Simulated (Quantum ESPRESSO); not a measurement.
# Moments of GdAlO3 from a parallel start, part 2 of 2

Aim: the moments that GdAlO3 holds when they start parallel.

Quantum ESPRESSO 7.5; PBE with U = 7.5 eV on Gd f (atomic projectors); plane waves with SSSP 1.3 efficiency PBE potentials, no spin-orbit coupling.

So far, absolute magnetization (μB): step 2 (run 1 (ferro +)) 7.14.

## Step 3: Run 2 (no spin polarisation)

Contents of pw.in:

```
&CONTROL
  calculation = 'scf'
  prefix = 'pwscf'
  outdir = './tmp'
  pseudo_dir = './pseudo'
  disk_io = 'nowf'
/
&SYSTEM
  ibrav = 0
  nat = 5
  ntyp = 3
  ecutwfc = 55
  ecutrho = 440
  nbnd = 28
  occupations = 'smearing'
  smearing = 'fd'
  degauss = 0.00734986
/
&ELECTRONS
  conv_thr = 1d-08
  electron_maxstep = 150
  mixing_beta = 0.3
/
ATOMIC_SPECIES
Gd    157.2500 Gd.paw.z_18.atompaw.wentzcovitch.v1.2.upf
Al     26.9815 Al.pbe-n-kjpaw_psl.1.0.0.UPF
O      15.9990 O.pbe-n-kjpaw_psl.0.1.UPF
CELL_PARAMETERS bohr
   7.0587469056    0.0000000000    0.0000000000
   0.0000000000    7.0587469056    0.0000000000
   0.0000000000    0.0000000000    7.0587469056
ATOMIC_POSITIONS crystal
Gd      0.0000000000    0.0000000000    0.0000000000
Al      0.5000000000    0.5000000000    0.5000000000
O       0.0000000000    0.5000000000    0.5000000000
O       0.5000000000    0.0000000000    0.5000000000
O       0.5000000000    0.5000000000    0.0000000000
K_POINTS automatic
6 6 6 0 0 0
HUBBARD {atomic}
U Gd-4f 7.5000
```

Started as:

```
$ OMP_NUM_THREADS=1 mpirun -n 2 pw.x -nk 2 -in pw.in > pw.out
```

Log:

```text
[banner, memory and clock lines left out]
Program PWSCF v.7.5 starts

     file Gd.paw.z_18.atompaw.wentzcovitch.v1.2.upf: wavefunction(s)  6S 0P 5D 0D 4F 0F renormalized
     file Al.pbe-n-kjpaw_psl.1.0.0.UPF: wavefunction(s)  3S 3P renormalized
     file O.pbe-n-kjpaw_psl.0.1.UPF: wavefunction(s)  2P renormalized
     Message from routine setup:
     using ibrav=0 with symmetry is DISCOURAGED, use correct ibrav instead

     bravais-lattice index     =            0
     lattice parameter (alat)  =       7.0587  a.u.
     unit-cell volume          =     351.7085 (a.u.)^3
     number of atoms/cell      =            5
     number of atomic types    =            3
     number of electrons       =        39.00
     number of Kohn-Sham states=           28
     kinetic-energy cutoff     =      55.0000  Ry
     charge density cutoff     =     440.0000  Ry
     scf convergence threshold =      1.0E-08
     mixing beta               =       0.3000
     number of iterations used =            8  plain     mixing
     Exchange-correlation= SLA  PW   PBX  PBC
                           (   1   4   3   4   0   0   0)
     Hubbard projectors: atomic
     Hubbard parameters of DFT+U (Dudarev formulation) in eV:
     U(Gd-4f) =  7.5000

     Internal variables: lda_plus_u =T, lda_plus_u_kind = 0

     Internal variables: orbital_resolved =F, hub_pot_fix =F, apply_U = F

     celldm(1)=   7.058747  celldm(2)=   0.000000  celldm(3)=   0.000000
     celldm(4)=   0.000000  celldm(5)=   0.000000  celldm(6)=   0.000000

     crystal axes: (cart. coord. in units of alat)
               a(1) = (   1.000000   0.000000   0.000000 )
               a(2) = (   0.000000   1.000000   0.000000 )
               a(3) = (   0.000000   0.000000   1.000000 )

     reciprocal axes: (cart. coord. in units 2 pi/alat)
               b(1) = (  1.000000  0.000000  0.000000 )
               b(2) = (  0.000000  1.000000  0.000000 )
               b(3) = (  0.000000  0.000000  1.000000 )

     PseudoPot. # 1 for Gd read from file:
     Gd.paw.z_18.atompaw.wentzcovitch.v1.2.upf
     Pseudo is Projector augmented-wave + core cor, Zval = 18.0

     PseudoPot. # 2 for Al read from file:
     Al.pbe-n-kjpaw_psl.1.0.0.UPF
     Pseudo is Projector augmented-wave + core cor, Zval =  3.0

     PseudoPot. # 3 for O  read from file:
     O.pbe-n-kjpaw_psl.0.1.UPF
     Pseudo is Projector augmented-wave + core cor, Zval =  6.0

     atomic species   valence    mass     pseudopotential
     Gd               18.00   157.25000     Gd( 1.00)
     Al                3.00    26.98150     Al( 1.00)
     O                 6.00    15.99900     O ( 1.00)

     48 Sym. Ops., with inversion, found

   Cartesian axes

     site n.     atom                  positions (alat units)
         1        Gd     tau(   1) = (   0.0000000   0.0000000   0.0000000  )
         2        Al     tau(   2) = (   0.5000000   0.5000000   0.5000000  )
         3        O      tau(   3) = (   0.0000000   0.5000000   0.5000000  )
         4        O      tau(   4) = (   0.5000000   0.0000000   0.5000000  )
         5        O      tau(   5) = (   0.5000000   0.5000000   0.0000000  )

     number of k points=    20  Fermi-Dirac smearing, width (Ry)=  0.0073
                       cart. coord. in units 2pi/alat
        k(    1) = (   0.0000000   0.0000000   0.0000000), wk =   0.0092593
        k(    2) = (   0.0000000   0.0000000   0.1666667), wk =   0.0555556
        k(    3) = (   0.0000000   0.0000000   0.3333333), wk =   0.0555556
        k(    4) = (   0.0000000   0.0000000  -0.5000000), wk =   0.0277778
        k(    5) = (   0.0000000   0.1666667   0.1666667), wk =   0.1111111
        [... 15 further k-points ...]

     Dense  grid:    54891 G-vectors     FFT dimensions: (  48,  48,  48)

     Smooth grid:    19381 G-vectors     FFT dimensions: (  36,  36,  36)

     Initial potential from superposition of free atoms

     starting charge      38.9925, renormalised to      39.0000

     STARTING HUBBARD OCCUPATIONS:

     =================== HUBBARD OCCUPATIONS ===================
     ------------------------ ATOM    1 ------------------------
     Tr[ns(  1)] =   7.00000
     [... lines left out ...]
     Number of occupied Hubbard levels =    7.0000

     Atomic wfc used for Hubbard projectors are NOT orthogonalized

     Starting wfcs are   48 randomized atomic wfcs
     Checking if some PAW data can be deallocated...

     Self-consistent Calculation

     iteration #  1     ecut=    55.00 Ry     beta= 0.30
     Davidson diagonalization with overlap
     ethr =  1.00E-02,  avg # of iterations =  2.0

     =================== HUBBARD OCCUPATIONS ===================
     ------------------------ ATOM    1 ------------------------
     Tr[ns(  1)] =   7.08527
     [... lines left out ...]
     Number of occupied Hubbard levels =    7.0853

     total energy              =    -847.48209666 Ry
     estimated scf accuracy    <       1.24416219 Ry

     iteration #  2     ecut=    55.00 Ry     beta= 0.30
     Davidson diagonalization with overlap
     ethr =  3.19E-03,  avg # of iterations =  2.0

     total energy              =    -847.41731247 Ry
     estimated scf accuracy    <       3.12557607 Ry

     [... further iterations left out ...]

     iteration # 29     ecut=    55.00 Ry     beta= 0.30
     Davidson diagonalization with overlap
     ethr =  1.17E-09,  avg # of iterations =  1.1

     total energy              =    -848.44671033 Ry
     estimated scf accuracy    <       0.00000012 Ry

     iteration # 30     ecut=    55.00 Ry     beta= 0.30
     Davidson diagonalization with overlap
     ethr =  3.00E-10,  avg # of iterations =  1.7

     End of self-consistent calculation

     =================== HUBBARD OCCUPATIONS ===================
     ------------------------ ATOM    1 ------------------------
     Tr[ns(  1)] =   7.57150
     [... lines left out ...]
     Number of occupied Hubbard levels =    7.5715
     [... lines left out ...]
     the Fermi energy is    11.6992 ev

!    total energy              =    -848.44671033 Ry
     total all-electron energy =     -1621.130169 Ry
     estimated scf accuracy    <          1.8E-09 Ry
     smearing contrib. (-TS)   =      -0.01575812 Ry
     internal energy E=F+TS    =    -848.43095221 Ry

     The total energy is F=E-TS. E is the sum of the following terms:
     one-electron contribution =     -84.14202013 Ry
     hartree contribution      =      75.21582763 Ry
     xc contribution           =     -48.14396360 Ry
     ewald contribution        =    -262.30102739 Ry
     Hubbard energy            =       0.13568034 Ry
     one-center paw contrib.   =    -529.19544907 Ry

     convergence has been achieved in  30 iterations
```

It took 65 s on 2 MPI ranks of Arm Neoverse V2, shared host; peak memory 0.68 GiB.

Read from the output:

```yaml
smearing_term_ts: 0.2144 eV
final_state: non-magnetic (no spin polarisation)
```

## Step 4: Ranking

An order is kept where moments of 0.15 μB or more survive with the typed signs; meshes match where a doubled cell samples the same k points as the first cell.

Orders:

```
               start    final state  typed order kept  energy over the lowest (meV a seeded atom)  largest site moment (μB)  net moment (μB a cell of the first run)  mesh matched  CPU time (s)
             ferro +  ferromagnetic               yes                                           0                     6.961                                        7           yes         111.5
no spin polarisation   non-magnetic                 -                                       10422                         0                                        0           yes         130.3
```

## Step 5: The lowest state again, with its states saved

pw.in: that of step 3 with these lines changed.

```diff
@@ -5,3 +5,3 @@
   pseudo_dir = './pseudo'
-  disk_io = 'nowf'
+  disk_io = 'low'
 /
@@ -9,2 +9,3 @@
   ibrav = 0
+  celldm(1) = 8
   nat = 5
@@ -13,3 +14,3 @@
   ecutrho = 440
-  nbnd = 28
+  nbnd = 36
   occupations = 'smearing'
@@ -17,2 +18,6 @@
   degauss = 0.00734986
+  nspin = 2
+  starting_magnetization(1) = 0.3889
+  starting_magnetization(2) = 0
+  starting_magnetization(3) = 0
 /
@@ -27,6 +32,6 @@
 O      15.9990 O.pbe-n-kjpaw_psl.0.1.UPF
-CELL_PARAMETERS bohr
-   7.0587469056    0.0000000000    0.0000000000
-   0.0000000000    7.0587469056    0.0000000000
-   0.0000000000    0.0000000000    7.0587469056
+CELL_PARAMETERS alat
+   0.8823433632058    0.0000000000000    0.0000000000000
+   0.0000000000000    0.8823433632058    0.0000000000000
+   0.0000000000000    0.0000000000000    0.8823433632058
 ATOMIC_POSITIONS crystal
```

Log:

```text
     [... lines left out ...]
Program PWSCF v.7.5 starts
     [... lines left out ...]
     number of atoms/cell      =            5
     [... lines left out ...]
     number of electrons       =        39.00
     number of Kohn-Sham states=           36
     kinetic-energy cutoff     =      55.0000  Ry
     charge density cutoff     =     440.0000  Ry
     scf convergence threshold =      1.0E-08
     [... lines left out ...]
     48 Sym. Ops., with inversion, found
     [... lines left out ...]
     number of k points=    20  Fermi-Dirac smearing, width (Ry)=  0.0073
     [... lines left out ...]
     iteration # 12     ecut=    55.00 Ry     beta= 0.30
     [... lines left out ...]
     Magnetic moment per site  (integrated on atomic sphere of radius R)
     atom   1 (R=0.257)  charge= 14.6837  magn=  6.9612
     atom   2 (R=0.182)  charge=  0.4392  magn=  0.0001
     atom   3 (R=0.182)  charge=  5.2609  magn= -0.0212
     atom   4 (R=0.182)  charge=  5.2609  magn= -0.0212
     atom   5 (R=0.182)  charge=  5.2609  magn= -0.0212
     [... lines left out ...]
     Tr[ns(  1)] (up, down, total) =   7.00329  0.04591  7.04919
     [... lines left out ...]
     the Fermi energy is    13.9653 ev
!    total energy              =    -849.21268878 Ry
     [... lines left out ...]
     estimated scf accuracy    <          1.1E-09 Ry
     smearing contrib. (-TS)   =      -0.00000001 Ry
     [... lines left out ...]
     total magnetization       =     7.00 Bohr mag/cell
     absolute magnetization    =     7.14 Bohr mag/cell
     convergence has been achieved in  12 iterations
```

It took 59 s on 2 MPI ranks; peak memory 0.76 GiB.

Read from the output:

| Item | Value |
| --- | --- |
| smearing term TS | 1.94e-7 eV |
| magnetization | 7 μB |
| absolute magnetization | 7.136 μB |
| final state | ferromagnetic |
| largest moment | 6.961 μB |

## Step 6: Löwdin moments

projwfc.x projects the saved states on orthogonalised atomic orbitals of the pseudopotential files.

Log:

```text
[banner, memory and clock lines left out]
Program PROJWFC v.7.5 starts

     [... lines left out ...]
     file Gd.paw.z_18.atompaw.wentzcovitch.v1.2.upf: wavefunction(s)  6S 0P 5D 0D 4F 0F renormalized
     file Al.pbe-n-kjpaw_psl.1.0.0.UPF: wavefunction(s)  3S 3P renormalized
     file O.pbe-n-kjpaw_psl.0.1.UPF: wavefunction(s)  2P renormalized

     IMPORTANT: XC functional enforced from input :
     Exchange-correlation= PBE
                           (   1   4   3   4   0   0   0)
     Any further DFT definition will be discarded
     Please, verify this is what you really want

     G-vector sticks info

     Gaussian broadening (read from input): ngauss,degauss=   0    0.010000

     Calling projwave ....

  Problem Sizes
  natomwfc =           48
  nbnd     =           36
  nkstot   =           40
  npwx     =         2469
  nkb      =           74

     Atomic states used for projection
     (read from pseudopotential files):

     state #   1: atom   1 (Gd ), wfc  1 (l=0 m= 1)
     state #   2: atom   1 (Gd ), wfc  2 (l=0 m= 1)
     state #   3: atom   1 (Gd ), wfc  3 (l=1 m= 1)
     state #   4: atom   1 (Gd ), wfc  3 (l=1 m= 2)
     state #   5: atom   1 (Gd ), wfc  3 (l=1 m= 3)
     state #   6: atom   1 (Gd ), wfc  4 (l=1 m= 1)
     state #   7: atom   1 (Gd ), wfc  4 (l=1 m= 2)
     state #   8: atom   1 (Gd ), wfc  4 (l=1 m= 3)
     state #   9: atom   1 (Gd ), wfc  5 (l=2 m= 1)
     state #  10: atom   1 (Gd ), wfc  5 (l=2 m= 2)
     state #  11: atom   1 (Gd ), wfc  5 (l=2 m= 3)
     state #  12: atom   1 (Gd ), wfc  5 (l=2 m= 4)
     state #  13: atom   1 (Gd ), wfc  5 (l=2 m= 5)
     state #  14: atom   1 (Gd ), wfc  6 (l=2 m= 1)
[...]
state #  21: atom   1 (Gd ), wfc  7 (l=3 m= 3)
     state #  22: atom   1 (Gd ), wfc  7 (l=3 m= 4)
     state #  23: atom   1 (Gd ), wfc  7 (l=3 m= 5)
     state #  24: atom   1 (Gd ), wfc  7 (l=3 m= 6)
     state #  25: atom   1 (Gd ), wfc  7 (l=3 m= 7)
     state #  26: atom   1 (Gd ), wfc  8 (l=3 m= 1)
     state #  27: atom   1 (Gd ), wfc  8 (l=3 m= 2)
     state #  28: atom   1 (Gd ), wfc  8 (l=3 m= 3)
     state #  29: atom   1 (Gd ), wfc  8 (l=3 m= 4)
     state #  30: atom   1 (Gd ), wfc  8 (l=3 m= 5)
     state #  31: atom   1 (Gd ), wfc  8 (l=3 m= 6)
     state #  32: atom   1 (Gd ), wfc  8 (l=3 m= 7)
     state #  33: atom   2 (Al ), wfc  1 (l=0 m= 1)
     state #  34: atom   2 (Al ), wfc  2 (l=1 m= 1)
     state #  35: atom   2 (Al ), wfc  2 (l=1 m= 2)
     state #  36: atom   2 (Al ), wfc  2 (l=1 m= 3)
     state #  37: atom   3 (O  ), wfc  1 (l=0 m= 1)
     state #  38: atom   3 (O  ), wfc  2 (l=1 m= 1)
     state #  39: atom   3 (O  ), wfc  2 (l=1 m= 2)
     state #  40: atom   3 (O  ), wfc  2 (l=1 m= 3)
     state #  41: atom   4 (O  ), wfc  1 (l=0 m= 1)
     state #  42: atom   4 (O  ), wfc  2 (l=1 m= 1)
     state #  43: atom   4 (O  ), wfc  2 (l=1 m= 2)
     state #  44: atom   4 (O  ), wfc  2 (l=1 m= 3)
     state #  45: atom   5 (O  ), wfc  1 (l=0 m= 1)
     state #  46: atom   5 (O  ), wfc  2 (l=1 m= 1)
     state #  47: atom   5 (O  ), wfc  2 (l=1 m= 2)
     state #  48: atom   5 (O  ), wfc  2 (l=1 m= 3)

 [... projections of the bands left out ...]

Lowdin Charges:

     Atom #   1: total charge =  17.7831, s =  2.1099, p =  6.1077, d =  1.9114, f =  7.6540
                 spin up      =  12.4154, s =  1.0589,
                 spin up      =  12.4154, p =  3.0619, pz=  1.0206, px=  1.0206, py=  1.0206,
                 spin up      =  12.4154, d =  1.0172, dz2=  0.1845, dxz=  0.2161, dyz=  0.2161, dx2-y2=  0.1845, dxy=  0.2161,
                 spin up      =  12.4154, f =  7.2774, fz3=  1.0397, fxz2=  1.0379, fyz2=  1.0379, fzx2-zy2=  1.0368, fxyz=  1.0478, fx3-3xy2=  1.0386, f3yx2-y3=  1.0386,
                 spin down    =   5.3677, s =  1.0510,
                 spin down    =   5.3677, p =  3.0458, pz=  1.0153, px=  1.0153, py=  1.0153,
                 spin down    =   5.3677, d =  0.8942, dz2=  0.1641, dxz=  0.1887, dyz=  0.1887, dx2-y2=  0.1641, dxy=  0.1887,
                 spin down    =   5.3677, f =  0.3766, fz3=  0.0458, fxz2=  0.0562, fyz2=  0.0562, fzx2-zy2=  0.0625, fxyz=  0.0516, fx3-3xy2=  0.0521, f3yx2-y3=  0.0521,
                 polarization =   7.0477, s =  0.0079, p =  0.0161, d =  0.1230, f =  6.9007
     Atom #   2: total charge =   1.8293, s =  0.4760, p =  1.3533, d =  0.0000, f =  0.0000
                 spin up      =   0.9160, s =  0.2383,
                 spin up      =   0.9160, p =  0.6777, pz=  0.2259, px=  0.2259, py=  0.2259,
                 spin up      =   0.9160, d =  0.0000, dz2=  0.0000, dxz=  0.0000, dyz=  0.0000, dx2-y2=  0.0000, dxy=  0.0000,
                 spin up      =   0.9160, f =  0.0000, fz3=  0.0000, fxz2=  0.0000, fyz2=  0.0000, fzx2-zy2=  0.0000, fxyz=  0.0000, fx3-3xy2=  0.0000, f3yx2-y3=  0.0000,
                 spin down    =   0.9133, s =  0.2377,
                 spin down    =   0.9133, p =  0.6756, pz=  0.2252, px=  0.2252, py=  0.2252,
                 spin down    =   0.9133, d =  0.0000, dz2=  0.0000, dxz=  0.0000, dyz=  0.0000, dx2-y2=  0.0000, dxy=  0.0000,
                 spin down    =   0.9133, f =  0.0000, fz3=  0.0000, fxz2=  0.0000, fyz2=  0.0000, fzx2-zy2=  0.0000, fxyz=  0.0000, fx3-3xy2=  0.0000, f3yx2-y3=  0.0000,
                 polarization =   0.0027, s =  0.0005, p =  0.0022, d =  0.0000, f =  0.0000
     Atom #   3: total charge =   6.4144, s =  1.5738, p =  4.8405, d =  0.0000, f =  0.0000
                 spin up      =   3.1984, s =  0.7871,
                 spin up      =   3.1984, p =  2.4113, pz=  0.8046, px=  0.8021, py=  0.8046,
                 spin up      =   3.1984, d =  0.0000, dz2=  0.0000, dxz=  0.0000, dyz=  0.0000, dx2-y2=  0.0000, dxy=  0.0000,
                 spin up      =   3.1984, f =  0.0000, fz3=  0.0000, fxz2=  0.0000, fyz2=  0.0000, fzx2-zy2=  0.0000, fxyz=  0.0000, fx3-3xy2=  0.0000, f3yx2-y3=  0.0000,
                 spin down    =   3.2160, s =  0.7868,
                 spin down    =   3.2160, p =  2.4292, pz=  0.8139, px=  0.8014, py=  0.8139,
                 spin down    =   3.2160, d =  0.0000, dz2=  0.0000, dxz=  0.0000, dyz=  0.0000, dx2-y2=  0.0000, dxy=  0.0000,
                 spin down    =   3.2160, f =  0.0000, fz3=  0.0000, fxz2=  0.0000, fyz2=  0.0000, fzx2-zy2=  0.0000, fxyz=  0.0000, fx3-3xy2=  0.0000, f3yx2-y3=  0.0000,
                 polarization =  -0.0177, s =  0.0003, p = -0.0179, d =  0.0000, f =  0.0000
     Atom #   4: total charge =   6.4144, s =  1.5738, p =  4.8405, d =  0.0000, f =  0.0000
                 spin up      =   3.1984, s =  0.7871,
                 spin up      =   3.1984, p =  2.4113, pz=  0.8046, px=  0.8046, py=  0.8021,
                 spin up      =   3.1984, d =  0.0000, dz2=  0.0000, dxz=  0.0000, dyz=  0.0000, dx2-y2=  0.0000, dxy=  0.0000,
                 spin up      =   3.1984, f =  0.0000, fz3=  0.0000, fxz2=  0.0000, fyz2=  0.0000, fzx2-zy2=  0.0000, fxyz=  0.0000, fx3-3xy2=  0.0000, f3yx2-y3=  0.0000,
                 spin down    =   3.2160, s =  0.7868,
                 spin down    =   3.2160, p =  2.4292, pz=  0.8139, px=  0.8139, py=  0.8014,
                 spin down    =   3.2160, d =  0.0000, dz2=  0.0000, dxz=  0.0000, dyz=  0.0000, dx2-y2=  0.0000, dxy=  0.0000,
                 spin down    =   3.2160, f =  0.0000, fz3=  0.0000, fxz2=  0.0000, fyz2=  0.0000, fzx2-zy2=  0.0000, fxyz=  0.0000, fx3-3xy2=  0.0000, f3yx2-y3=  0.0000,
                 polarization =  -0.0177, s =  0.0003, p = -0.0179, d =  0.0000, f =  0.0000
     Atom #   5: total charge =   6.4144, s =  1.5738, p =  4.8405, d =  0.0000, f =  0.0000
                 spin up      =   3.1984, s =  0.7871,
                 spin up      =   3.1984, p =  2.4113, pz=  0.8021, px=  0.8046, py=  0.8046,
                 spin up      =   3.1984, d =  0.0000, dz2=  0.0000, dxz=  0.0000, dyz=  0.0000, dx2-y2=  0.0000, dxy=  0.0000,
                 spin up      =   3.1984, f =  0.0000, fz3=  0.0000, fxz2=  0.0000, fyz2=  0.0000, fzx2-zy2=  0.0000, fxyz=  0.0000, fx3-3xy2=  0.0000, f3yx2-y3=  0.0000,
                 spin down    =   3.2160, s =  0.7868,
                 spin down    =   3.2160, p =  2.4292, pz=  0.8014, px=  0.8139, py=  0.8139,
                 spin down    =   3.2160, d =  0.0000, dz2=  0.0000, dxz=  0.0000, dyz=  0.0000, dx2-y2=  0.0000, dxy=  0.0000,
                 spin down    =   3.2160, f =  0.0000, fz3=  0.0000, fxz2=  0.0000, fyz2=  0.0000, fzx2-zy2=  0.0000, fxyz=  0.0000, fx3-3xy2=  0.0000, f3yx2-y3=  0.0000,
                 polarization =  -0.0177, s =  0.0003, p = -0.0179, d =  0.0000, f =  0.0000
     Spilling Parameter:   0.0037
```

The job ended after 3.8 s (2 MPI ranks; peak memory 0.3 GiB; 7.7 s of CPU time).

```
atom  moment in the sphere (μB)  Löwdin moment (μB)  Löwdin charge (e)
 Gd1                      6.961               7.048             17.783
 Al2                      0.000               0.003              1.829
  O3                     -0.021              -0.018              6.414
  O4                     -0.021              -0.018              6.414
  O5                     -0.021              -0.018              6.414
```

## Step 7: Occupations of the corrected shells in the lowest state

Occupations of the Hubbard shells:

```
block  type  shell  spin  electrons                         occupation numbers
    1    Gd     4f    up      7.003  1.000 1.000 1.000 1.001 1.001 1.001 1.001
    1    Gd     4f  down     0.0459  0.003 0.003 0.003 0.003 0.011 0.011 0.011
```

## Step 8: Summary of results

```yaml
state_found: ferromagnetic (from ferro +)
largest_site_moment: 6.96 μB
state_without_moments_under_the_same_u: 10422 meV a seeded atom higher
```

Under a U the spinless run pays the Hubbard penalty of a partly filled shell, so its energy overstates what forming the moments gains. The largest moment reads 6.96 μB in the sphere and 7.05 μB by Löwdin projection; a site moment hangs on how space is shared out. No opposed start was run, so this says nothing of the order that the crystal takes. The 4f shell is half filled, so the spin-only picture is fair. Energies are free energies at an electronic temperature of 1160 K, which lowers moments and differences where the moments are itinerant.

[Logs and program files are shortened in this print: banners, set-up blocks, solver, clock and traceback lines can be left out without a mark of their own.]

[Logs are printed without paths, hosts, clocks, repeated set-up lines and the standing remarks that a program may print on its own settings, such as how far it seeks lower states.]

[Hosts, paths, dates, database ids (printed as entryN), source tags and the programs' standing remarks are cut or masked in the printed files.]

[Where a cell is said to come from a database of computed structures, the database is the Materials Project.]
